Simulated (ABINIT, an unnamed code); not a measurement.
# Excitons of CaAlSiH (P3m1): kernels and approximations, part 2 of 3

Aim: the absorption spectrum of CaAlSiH (P3m1) with electron-hole interaction, and what each part of the kernel does.

ABINIT 10.8.3 and the unnamed code; PBEsol and many-body steps on it, plane waves. Known limits of the many-body steps: not at the basis limit; coarse k mesh; bindings not settled in the k mesh.

So far. Step 5 (Excitons): The lowest state lies at 1.853 eV, 0.110 eV under the direct gap. Step 6 (Triplet (no exchange term)): The lowest triplet lies at 1.838 eV; without spin-orbit coupling triplets are dark, so no spectrum is read.

## Step 7: Beyond Tamm-Dancoff

Level of this step: Bethe-Salpeter equation on PBEsol with a scissors shift, plane waves, norm-conserving pseudopotentials (ABINIT).

Contents of run.abi:

```
acell 3*1.0 Angstrom
rprim 
  4.143280229474 0.000000000031 0.000000000000
  -2.071640114764 3.588185933707 0.000000000000
  0.000000000000 0.000000000000 4.698226000000
ntypat 4
znucl 20 13 14 1
natom 4
typat 1 2 3 4
xred 
  0.000000000000 0.000000000000 0.999921000000
  0.666666666667 0.333333333333 0.457112000000
  0.333333333333 0.666666666667 0.565892000000
  0.666666666667 0.333333333333 0.083775000000
pp_dirpath "pseudos"
pseudos "Ca.upf, Al.upf, Si.upf, H.upf"
ecut 32
ngkpt 3 3 4
nshiftk 1
shiftk 0 0 0
kptopt 1
chksymbreak 0
istwfk *1
occopt 1
irdwfk 1
optdriver 99
bs_calctype 1
mbpt_sciss 0.598 eV
bs_loband 7
nband 15
bs_exchange_term 1
bs_coulomb_term 11
bs_coupling 1
bs_algorithm 1
bs_freq_mesh 0 6 0.05 eV
zcut 0.15 eV
ecuteps 3.6
ecutwfn 16
inclvkb 2
irdscr 1
indata_prefix "in"
outdata_prefix "out"
tmpdata_prefix "tmp"
```

Started as:

```sh
$ OMP_NUM_THREADS=1 mpirun -n 4 abinit run.abi > log
```

Numbers of over 12 decimals in the logs are rounded to 6 here.

The log of the run:

```text
.Version 10.8.3 of ABINIT. v10.8.2 released Aug 2026.

 Symmetries : space group P3 m 1 (#156); Bravais hP (primitive hexag.)
[... echo of the input left out ...]
== DATASET  1 ==================================================================
-   mpi_nproc: 4, omp_nthreads: 1 (-1 if OMP is not activated)

--- !DatasetInfo
iteration_state: {dtset: 1, }
dimensions: {natom: 4, nkpt: 10, mband: 15, nsppol: 1, nspinor: 1, nspden: 1, mpw: 1454, }
cutoff_energies: {ecut:  16.0, pawecutdg:  -1.0, }
electrons: {nelect:   1.80000000E+01, charge:   0.00000000E+00, occopt:   1.00000000E+00, tsmear:   1.00000000E-02, }

 Exciton: Calculation of dielectric properties by solving the Bethe-Salpeter equation
 in frequency domain and reciprocal space on a transitions basis set.
 Based on a program developed by L. Reining, V. Olevano, F. Sottile,
 S. Albrecht, and G. Onida. Incorporated in ABINIT by M. Giantomassi.

.Using double precision arithmetic ; gwpc =  8

[... cell and pseudopotentials left out ...]
--------------------------------------------------------------------------------

 ==== K-mesh for the wavefunctions ====
 Number of points in the irreducible wedge :    10
[... list of points left out ...]
 Together with  6 symmetry operations and time-reversal symmetry
 yields    36 points in the full Brillouin Zone.

 ==== Q-mesh for the screening function ====
 Number of points in the irreducible wedge :    10
[... list of points left out ...]
 Together with  6 symmetry operations and time-reversal symmetry
 yields    36 points in the full Brillouin Zone.

 vcoul_init : cutoff-mode = AUXILIARY_FUNCTION
 q-points for optical limit:   1
     1)      0.000010    0.000020    0.000030
 setmesh: FFT mesh size selected  =    18x   18x   24
[...]
q = (  1.079180  0.000000  0.000000) [r.l.u.]
 q = (  0.000000  1.079180  0.000000) [r.l.u.]
 q = (  0.000000  0.000000  1.413035) [r.l.u.]
 q = (  1.246130 -0.623065  0.000000) [r.l.u.]
 q = (  0.000000  1.079180  0.000000) [r.l.u.]
 q = (  0.000000  0.000000  1.413035) [r.l.u.]
 Number of electrons calculated from density =   17.9975; Expected =   18.0000
 average of density, n =  0.038182
 r_s =    1.8423
 omega_plasma =   18.8489 [eV]

. Writing resonant excitonic Hamiltonian on file out_BSR; file size=   0.00 [Gb].
. Writing coupling excitonic Hamiltonian on file out_BSC; file size=   0.00 [Gb].
. Direct diagonalization of the full excitonic Hamiltonian, Matrix size= 1296
. Using LAPACK sequential version to solve FHv = ev with H positive definite.
 First excitonic eigenvalue:    1.85 [eV].
 Last  excitonic eigenvalue:    9.57 [eV].

 GW  direct gap       1.96  0.00 [eV]
 EXC direct gap       1.85  0.00 [eV]
 EXC binding energy   0.11  0.00 [eV]

 Excitonic eigenvalues up to the GW energy gap [eV]
649 (  1.85  0.00)
650 (  1.85  0.00)

 Macroscopic dielectric function:
 omega [eV] <KS_RPA_nlf>  <GW_RPA_nlf>  <BSE>
   0.0000  24.8415   0.0000  20.1698   0.0000  20.5099  -0.0000
   0.0500  24.8526   0.0678  20.1751   0.0321  20.5164   0.0393
   0.1000  24.8858   0.1362  20.1910   0.0644  20.5358   0.0788
[...]
0.4000  25.5760   0.5896  20.5154   0.2684  20.9331   0.3305
   0.4500  25.7812   0.6790  20.6097   0.3055  21.0491   0.3769

 Writing KS-RPA macroscopic dielectric function without local fields to file: out_RPA_NLF_MDF
 Writing GW-RPA macroscopic dielectric function without local fields to file: out_GW_NLF_MDF
 Writing EXC Macroscopic dielectric function to file: out_EXC_MDF

== END DATASET(S) ==============================================================
================================================================================

 -outvars: echo values of variables after computation  --------
           etotal      0.0000000000E+00
            nband          15
             nkpt          10
          spgroup         156
 [... the other variables as echoed above ...]

 Calculation completed.
```

Numbers from this step:

```yaml
direct_gap_of_the_transition_levels: 1.963 eV
transitions_in_the_window: 648
lowest_state: 1.85 eV
binding_of_the_lowest_state_below_the_direct_gap: 0.1126 eV
coulomb_term_of_one_mesh_cell: 0.1406 eV
```

The binding is 0.80 times the screened Coulomb term of one mesh cell (0.14 eV), so it is not shown settled.

The lowest state lies at 1.850 eV, 0.113 eV under the direct gap.

## Step 8: Dielectric constant by perturbation theory

This step: unnamed code; DFT, PBEsol, linear response to an electric field, plane waves, PAW.

The response to a uniform field gives ε∞, a yardstick for the screening that GW builds on its mesh.

Contents of input.yaml:

```yaml
crystal:
  lattice:
    - [4.1432802295, 0.0, 0.0]
    - [-2.0716401148, 3.5881859337, 0.0]
    - [0.0, 0.0, 4.698226]
  atoms:
    - { symbol: Ca, position: [0.0, 0.0, 0.999921] }
    - { symbol: Al, position: [0.6666666667, 0.3333333333, 0.457112] }
    - { symbol: Si, position: [0.3333333333, 0.6666666667, 0.565892] }
    - { symbol: H, position: [0.6666666667, 0.3333333333, 0.083775] }
kpoints:
  mp_grid: { grid: [6, 6, 6] }
hamiltonian:
  xc: pbesol
scf:
  occupations: { method: fixed }
dielectric: {}
```

Started as:

```sh
$ dft run input.yaml --threads 4 --pin off --max-ram 7372MiB --backend cpu --events-out ev --progress --plain --runs-dir out
```

The log of the run:

```text
Engine: dft, aarch64-unknown-linux-gnu
Pseudopotentials: kind: paw
Pseudopotential: Ca, paw, valence charge 10, recommended cutoff 420 eV (normal), Ca.paw
Pseudopotential: Al, paw, valence charge 3, recommended cutoff 420 eV (normal), Al.paw
Pseudopotential: Si, paw, valence charge 4, recommended cutoff 420 eV (normal), Si.paw
Pseudopotential: H, paw, valence charge 1, recommended cutoff 420 eV (normal), H.paw
[...]
0.00000    2.13659   -0.00000
[...]
site 2:
[...]
-0.00000    0.00000   -2.22954
    site 3:
        -1.41378    0.00000   -0.00000
         0.00000   -1.41378    0.00000
        -0.00000    0.00000   -1.66218
  Z* charge neutrality: 8.775e-3 e pre-enforcement
  solved inside a basis spanned on kpoints, on 10×10×8 k-points, its susceptibility summed on 12×12×10: ε∞ is read to err by 1.0e-1, Z* by 3.0e-2 e (field_mesh: kpoints solves on kpoints); Z* is corrected for what the basis lacks
[key lines of the parts left out:]
SCF converged after 9 iterations
Free energy (F): -2957.060368 eV
Fermi energy:    6.810248 eV
```

Wall time 24 s (4 threads); peak memory 0.84 GiB.

The field response gives a mean ε∞ of 14.75, which the model screening below takes as its input.

## Step 9: Model screening

This step: ABINIT 10.8.3; Bethe-Salpeter equation on PBEsol with a scissors shift, plane waves, norm-conserving pseudopotentials.

run.abi: that of step 7 with these lines changed.

```diff
@@ -28,9 +28,9 @@
 mbpt_sciss 0.598 eV
-bs_loband 7
-nband 15
+bs_loband 6
+nband 17
 bs_exchange_term 1
-bs_coulomb_term 11
-bs_coupling 1
-bs_algorithm 1
-bs_freq_mesh 0 6 0.05 eV
+bs_coulomb_term 21
+bs_coupling 0
+bs_algorithm 2
+bs_freq_mesh 0 8 0.05 eV
 zcut 0.15 eV
@@ -39,3 +39,6 @@
 inclvkb 2
-irdscr 1
+mdf_epsinf 14.7
+irdden 1
+bs_haydock_niter 300
+bs_haydock_tol -0.02 0
 indata_prefix "in"
```

Started as:

```sh
$ OMP_NUM_THREADS=1 mpirun -n 4 abinit run.abi > log
```

The log of the run:

```text
.Version 10.8.3 of ABINIT. v10.8.2 released Aug 2026.

 Symmetries : space group P3 m 1 (#156); Bravais hP (primitive hexag.)
[... echo of the input left out ...]
== DATASET  1 ==================================================================
-   mpi_nproc: 4, omp_nthreads: 1 (-1 if OMP is not activated)

--- !DatasetInfo
iteration_state: {dtset: 1, }
dimensions: {natom: 4, nkpt: 10, mband: 17, nsppol: 1, nspinor: 1, nspden: 1, mpw: 1454, }
cutoff_energies: {ecut:  16.0, pawecutdg:  -1.0, }
[...]
0.0500  25.1505   0.0679  20.4508   0.0322  21.9542   0.0416
   0.1000  25.1837   0.1364  20.4667   0.0645  21.9748   0.0835
[...]
0.4000  25.8748   0.5902  20.7918   0.2689  22.3958   0.3505
   0.4500  26.0803   0.6797  20.8863   0.3061  22.5188   0.3999

== END DATASET(S) ==============================================================
================================================================================

 -outvars: echo values of variables after computation  --------
           etotal      0.0000000000E+00
            nband          17
             nkpt          10
          spgroup         156
 [... the other variables as echoed above ...]

 Calculation completed.
```

This step gave:

| Property | Result |
| --- | --- |
| direct gap of the transition levels | 1.963 eV |
| transitions in the window | 1152 |
| Coulomb term of one mesh cell | 0.2046 eV |

## Step 10: Empty states on the mesh, 3×3×4 mesh, 25 bands

This step: DFT, PBEsol, plane waves, norm-conserving pseudopotentials.

run.abi: that of step 9 with these lines changed.

```diff
@@ -19,26 +19,13 @@
 nshiftk 1
-shiftk 0 0 0
-kptopt 1
+shiftk 0.11 0.21 0.31
+kptopt 3
 chksymbreak 0
+iscf -2
+irdden 1
 istwfk *1
-occopt 1
-irdwfk 1
-optdriver 99
-bs_calctype 1
-mbpt_sciss 0.598 eV
-bs_loband 6
-nband 17
-bs_exchange_term 1
-bs_coulomb_term 21
-bs_coupling 0
-bs_algorithm 2
-bs_freq_mesh 0 8 0.05 eV
-zcut 0.15 eV
-ecuteps 3.6
-ecutwfn 16
-inclvkb 2
-mdf_epsinf 14.7
-irdden 1
-bs_haydock_niter 300
-bs_haydock_tol -0.02 0
+nband 25
+nbdbuf 4
+tolwfr 1e-09
+nstep 60
+prtvol 0
 indata_prefix "in"
```

The log of the run:

```text
.Version 10.8.3 of ABINIT. v10.8.2 released Aug 2026.

 Symmetries : space group P3 m 1 (#156); Bravais hP (primitive hexag.)
[... echo of the input left out ...]
== DATASET  1 ==================================================================
-   mpi_nproc: 4, omp_nthreads: 1 (-1 if OMP is not activated)

--- !DatasetInfo
iteration_state: {dtset: 1, }
dimensions: {natom: 4, nkpt: 36, mband: 25, nsppol: 1, nspinor: 1, nspden: 1, mpw: 4107, }
cutoff_energies: {ecut:  32.0, pawecutdg:  -1.0, }
[...]
0.16819    0.27136    0.28572    0.30040    0.32942    0.33769    0.33969    0.35448
   0.37253    0.41878    0.47165    0.50077    0.53057    0.56211    0.62774    0.64796
   0.67089
 prteigrs : prtvol=0 or 1, do not print more k-points.

== END DATASET(S) ==============================================================
================================================================================

 -outvars: echo values of variables after computation  --------
            nband          25
             nkpt          36
          spgroup         156
 [... the other variables as echoed above ...]

 Calculation completed.
```

This step gave:

```yaml
gap: 0.7388 eV
k_of_the_valence_top: 0.0367, 0.07, -0.4225
k_of_the_conduction_bottom: 0.0367, 0.4033, 0.0775
least_direct_gap: 1.336 eV
k_points_computed: 36
lowest_point_of_the_top_converged_band_above_the_valence_top: 8.503 eV
```

On this mesh the gap is 0.739 eV.

## Step 11: Shifted k mesh (3×3×4)

This step: Bethe-Salpeter equation on PBEsol with a scissors shift, plane waves, norm-conserving pseudopotentials.

run.abi: that of step 10 with these lines changed.

```diff
@@ -22,10 +22,23 @@
 chksymbreak 0
-iscf -2
+istwfk *1
+occopt 1
+irdwfk 1
+optdriver 99
+bs_calctype 1
+mbpt_sciss 0.598 eV
+bs_loband 6
+nband 17
+bs_exchange_term 1
+bs_coulomb_term 21
+bs_coupling 0
+bs_algorithm 2
+bs_freq_mesh 0 8 0.05 eV
+zcut 0.15 eV
+ecuteps 3
+ecutwfn 16
+inclvkb 2
+mdf_epsinf 14.7
 irdden 1
-istwfk *1
-nband 25
-nbdbuf 4
-tolwfr 1e-09
-nstep 60
-prtvol 0
+bs_haydock_niter 300
+bs_haydock_tol -0.02 0
 indata_prefix "in"
```

The log of the run:

```text
.Version 10.8.3 of ABINIT. v10.8.2 released Aug 2026.

 Symmetries : space group P3 m 1 (#156); Bravais hP (primitive hexag.)
[... echo of the input left out ...]
== DATASET  1 ==================================================================
-   mpi_nproc: 4, omp_nthreads: 1 (-1 if OMP is not activated)

--- !DatasetInfo
iteration_state: {dtset: 1, }
dimensions: {natom: 4, nkpt: 36, mband: 17, nsppol: 1, nspinor: 1, nspden: 1, mpw: 1454, }
cutoff_energies: {ecut:  16.0, pawecutdg:  -1.0, }
[...]
0.0500  15.6138   0.0346  13.0102   0.0169  13.6003   0.0204
   0.1000  15.6307   0.0696  13.0185   0.0338  13.6104   0.0409
[...]
0.4000  15.9830   0.3006  13.1890   0.1407  13.8164   0.1710
   0.4500  16.0876   0.3461  13.2385   0.1601  13.8765   0.1948

== END DATASET(S) ==============================================================
================================================================================

 -outvars: echo values of variables after computation  --------
           etotal      0.0000000000E+00
            nband          17
             nkpt          36
          spgroup         156
 [... the other variables as echoed above ...]

 Calculation completed.
```

Numbers from this step:

```
direct gap of the transition levels : 1.935 eV
transitions in the window           : 1152
Coulomb term of one mesh cell       : 0.2046 eV
```

Mean over the three Cartesian directions of q; broadening 0.15 eV; transition window only. Limits: finite bands, cutoff and mesh; coarse k mesh; exciton not shown settled in the k mesh. Table of ε₂ by photon energy; read off at these points:

```csv
photon energy (eV),BSE,no electron-hole interaction,"Kohn-Sham, no shift"
0.00,0,0,0
0.20,0.0853,0.0703,0.145
0.40,0.177,0.145,0.308
0.60,0.282,0.229,0.516
0.80,0.413,0.330,0.829
1.00,0.589,0.461,1.43
1.20,0.856,0.646,3.12
1.40,1.34,0.941,5.31
1.60,2.56,1.53,6.93
1.80,5.34,3.23,12.0
2.00,6.38,5.38,15.1
2.20,10.3,7.01,14.1
2.40,17.1,12.1,19.0
2.60,16.9,15.1,28.0
2.75,22.9,13.7,32.6
2.80,24.6,14.2,32.4
3.00,30.9,19.0,27.1
3.10,32.7,22.1,26.0
3.20,31.5,28.1,22.8
3.35,26.0,32.7,18.9
3.40,24.1,32.4,18.8
3.60,19.7,27.1,18.2
3.80,15.6,22.7,14.4
4.00,15.3,18.8,12.5
4.20,13.6,18.2,9.15
4.40,11.1,14.4,8.54
4.60,8.06,12.5,7.87
4.80,7.15,9.15,8.17
5.00,6.69,8.55,7.89
5.20,6.34,7.88,6.21
5.40,6.23,8.19,5.36
5.60,5.89,7.88,4.08
5.80,5.56,6.21,3.70
6.00,4.93,5.35,3.41
6.20,4.41,4.08,3.44
6.40,3.91,3.70,3.17
6.60,3.74,3.42,2.78
6.80,3.42,3.44,2.62
7.00,2.99,3.17,2.81
7.20,2.70,2.78,2.33
7.40,2.87,2.63,2.03
7.60,2.78,2.82,1.68
7.80,2.39,2.33,1.44
```

## Step 12: Empty states on the mesh, 6×6×4 mesh, 25 bands

This step: DFT, PBEsol, plane waves, norm-conserving pseudopotentials.

run.abi: that of step 11 with these lines changed.

```diff
@@ -17,3 +17,3 @@
 ecut 32
-ngkpt 3 3 4
+ngkpt 6 6 4
 nshiftk 1
@@ -22,23 +22,10 @@
 chksymbreak 0
+iscf -2
+irdden 1
 istwfk *1
-occopt 1
-irdwfk 1
-optdriver 99
-bs_calctype 1
-mbpt_sciss 0.598 eV
-bs_loband 6
-nband 17
-bs_exchange_term 1
-bs_coulomb_term 21
-bs_coupling 0
-bs_algorithm 2
-bs_freq_mesh 0 8 0.05 eV
-zcut 0.15 eV
-ecuteps 3
-ecutwfn 16
-inclvkb 2
-mdf_epsinf 14.7
-irdden 1
-bs_haydock_niter 300
-bs_haydock_tol -0.02 0
+nband 25
+nbdbuf 4
+tolwfr 1e-09
+nstep 60
+prtvol 0
 indata_prefix "in"
```

The log of the run:

```text
.Version 10.8.3 of ABINIT. v10.8.2 released Aug 2026.

 Symmetries : space group P3 m 1 (#156); Bravais hP (primitive hexag.)
[... echo of the input left out ...]
== DATASET  1 ==================================================================
-   mpi_nproc: 4, omp_nthreads: 1 (-1 if OMP is not activated)

--- !DatasetInfo
iteration_state: {dtset: 1, }
dimensions: {natom: 4, nkpt: 144, mband: 25, nsppol: 1, nspinor: 1, nspden: 1, mpw: 4101, }
cutoff_energies: {ecut:  32.0, pawecutdg:  -1.0, }
[...]
0.17171    0.26610    0.28942    0.29498    0.33180    0.33681    0.34496    0.35111
   0.36231    0.41525    0.47852    0.49705    0.51117    0.55451    0.64732    0.66327
   0.69316
 prteigrs : prtvol=0 or 1, do not print more k-points.

== END DATASET(S) ==============================================================
================================================================================

 -outvars: echo values of variables after computation  --------
            nband          25
             nkpt         144
          spgroup         156
 [... the other variables as echoed above ...]

 Calculation completed.
```

This step gave:

```yaml
gap: 0.4335 eV
k_of_the_valence_top: 0.0183, 0.035, -0.4225
k_of_the_conduction_bottom: 0.0183, -0.465, -0.1725
least_direct_gap: 1.285 eV
k_points_computed: 144
lowest_point_of_the_top_converged_band_above_the_valence_top: 8.379 eV
```

On this mesh the gap is 0.433 eV.

## Step 13: Denser, shifted k mesh (6×6×4)

This step: Bethe-Salpeter equation on PBEsol with a scissors shift, plane waves, norm-conserving pseudopotentials.

run.abi: that of step 12 with these lines changed.

```diff
@@ -22,10 +22,23 @@
 chksymbreak 0
-iscf -2
+istwfk *1
+occopt 1
+irdwfk 1
+optdriver 99
+bs_calctype 1
+mbpt_sciss 0.598 eV
+bs_loband 6
+nband 17
+bs_exchange_term 1
+bs_coulomb_term 21
+bs_coupling 0
+bs_algorithm 2
+bs_freq_mesh 0 8 0.05 eV
+zcut 0.15 eV
+ecuteps 3
+ecutwfn 16
+inclvkb 2
+mdf_epsinf 14.7
 irdden 1
-istwfk *1
-nband 25
-nbdbuf 4
-tolwfr 1e-09
-nstep 60
-prtvol 0
+bs_haydock_niter 300
+bs_haydock_tol -0.02 0
 indata_prefix "in"
```

The log of the run:

```text
.Version 10.8.3 of ABINIT. v10.8.2 released Aug 2026.

 Symmetries : space group P3 m 1 (#156); Bravais hP (primitive hexag.)
[... echo of the input left out ...]
== DATASET  1 ==================================================================
-   mpi_nproc: 4, omp_nthreads: 1 (-1 if OMP is not activated)

--- !DatasetInfo
iteration_state: {dtset: 1, }
dimensions: {natom: 4, nkpt: 144, mband: 17, nsppol: 1, nspinor: 1, nspden: 1, mpw: 1454, }
cutoff_energies: {ecut:  16.0, pawecutdg:  -1.0, }
[...]
0.0500  15.7109   0.0346  13.0851   0.0170  13.6622   0.0204
   0.1000  15.7279   0.0695  13.0935   0.0341  13.6723   0.0409
[...]
0.4000  16.0797   0.2993  13.2653   0.1417  13.8782   0.1707
   0.4500  16.1840   0.3442  13.3151   0.1612  13.9382   0.1945

== END DATASET(S) ==============================================================
================================================================================

 -outvars: echo values of variables after computation  --------
           etotal      0.0000000000E+00
            nband          17
             nkpt         144
          spgroup         156
 [... the other variables as echoed above ...]

 Calculation completed.
```

Numbers from this step:

| Quantity | Value |
| --- | --- |
| direct gap of the transition levels | 1.884 eV |
| transitions in the window | 4608 |
| Coulomb term of one mesh cell | 0.1289 eV |

[end of part 2 of 3]

[Paths, hosts, dates, memory and timing lines, banners, echoed tables and standing remarks are left out of the program output.]

[Logs are printed without paths, hosts, clocks, repeated set-up lines and the standing remarks that a program may print on its own settings, such as how far it seeks lower states.]

[Runs of the session that timed out or met a known fault of the program may be left out.]

[Hosts, paths, dates, database ids (printed as entryN), source tags and the programs' standing remarks are cut or masked in the printed files.]

[G0W0 gaps are taken among the corrected bands and points alone; a level outside them can change the order at an edge.]

[Where the unnamed code stands beside ABINIT at settings called matched, ABINIT's density can come from a denser mesh and the files from another edition; pairs whose starting gaps differed by over 0.03 eV were left out, so agreement reads better than it is.]
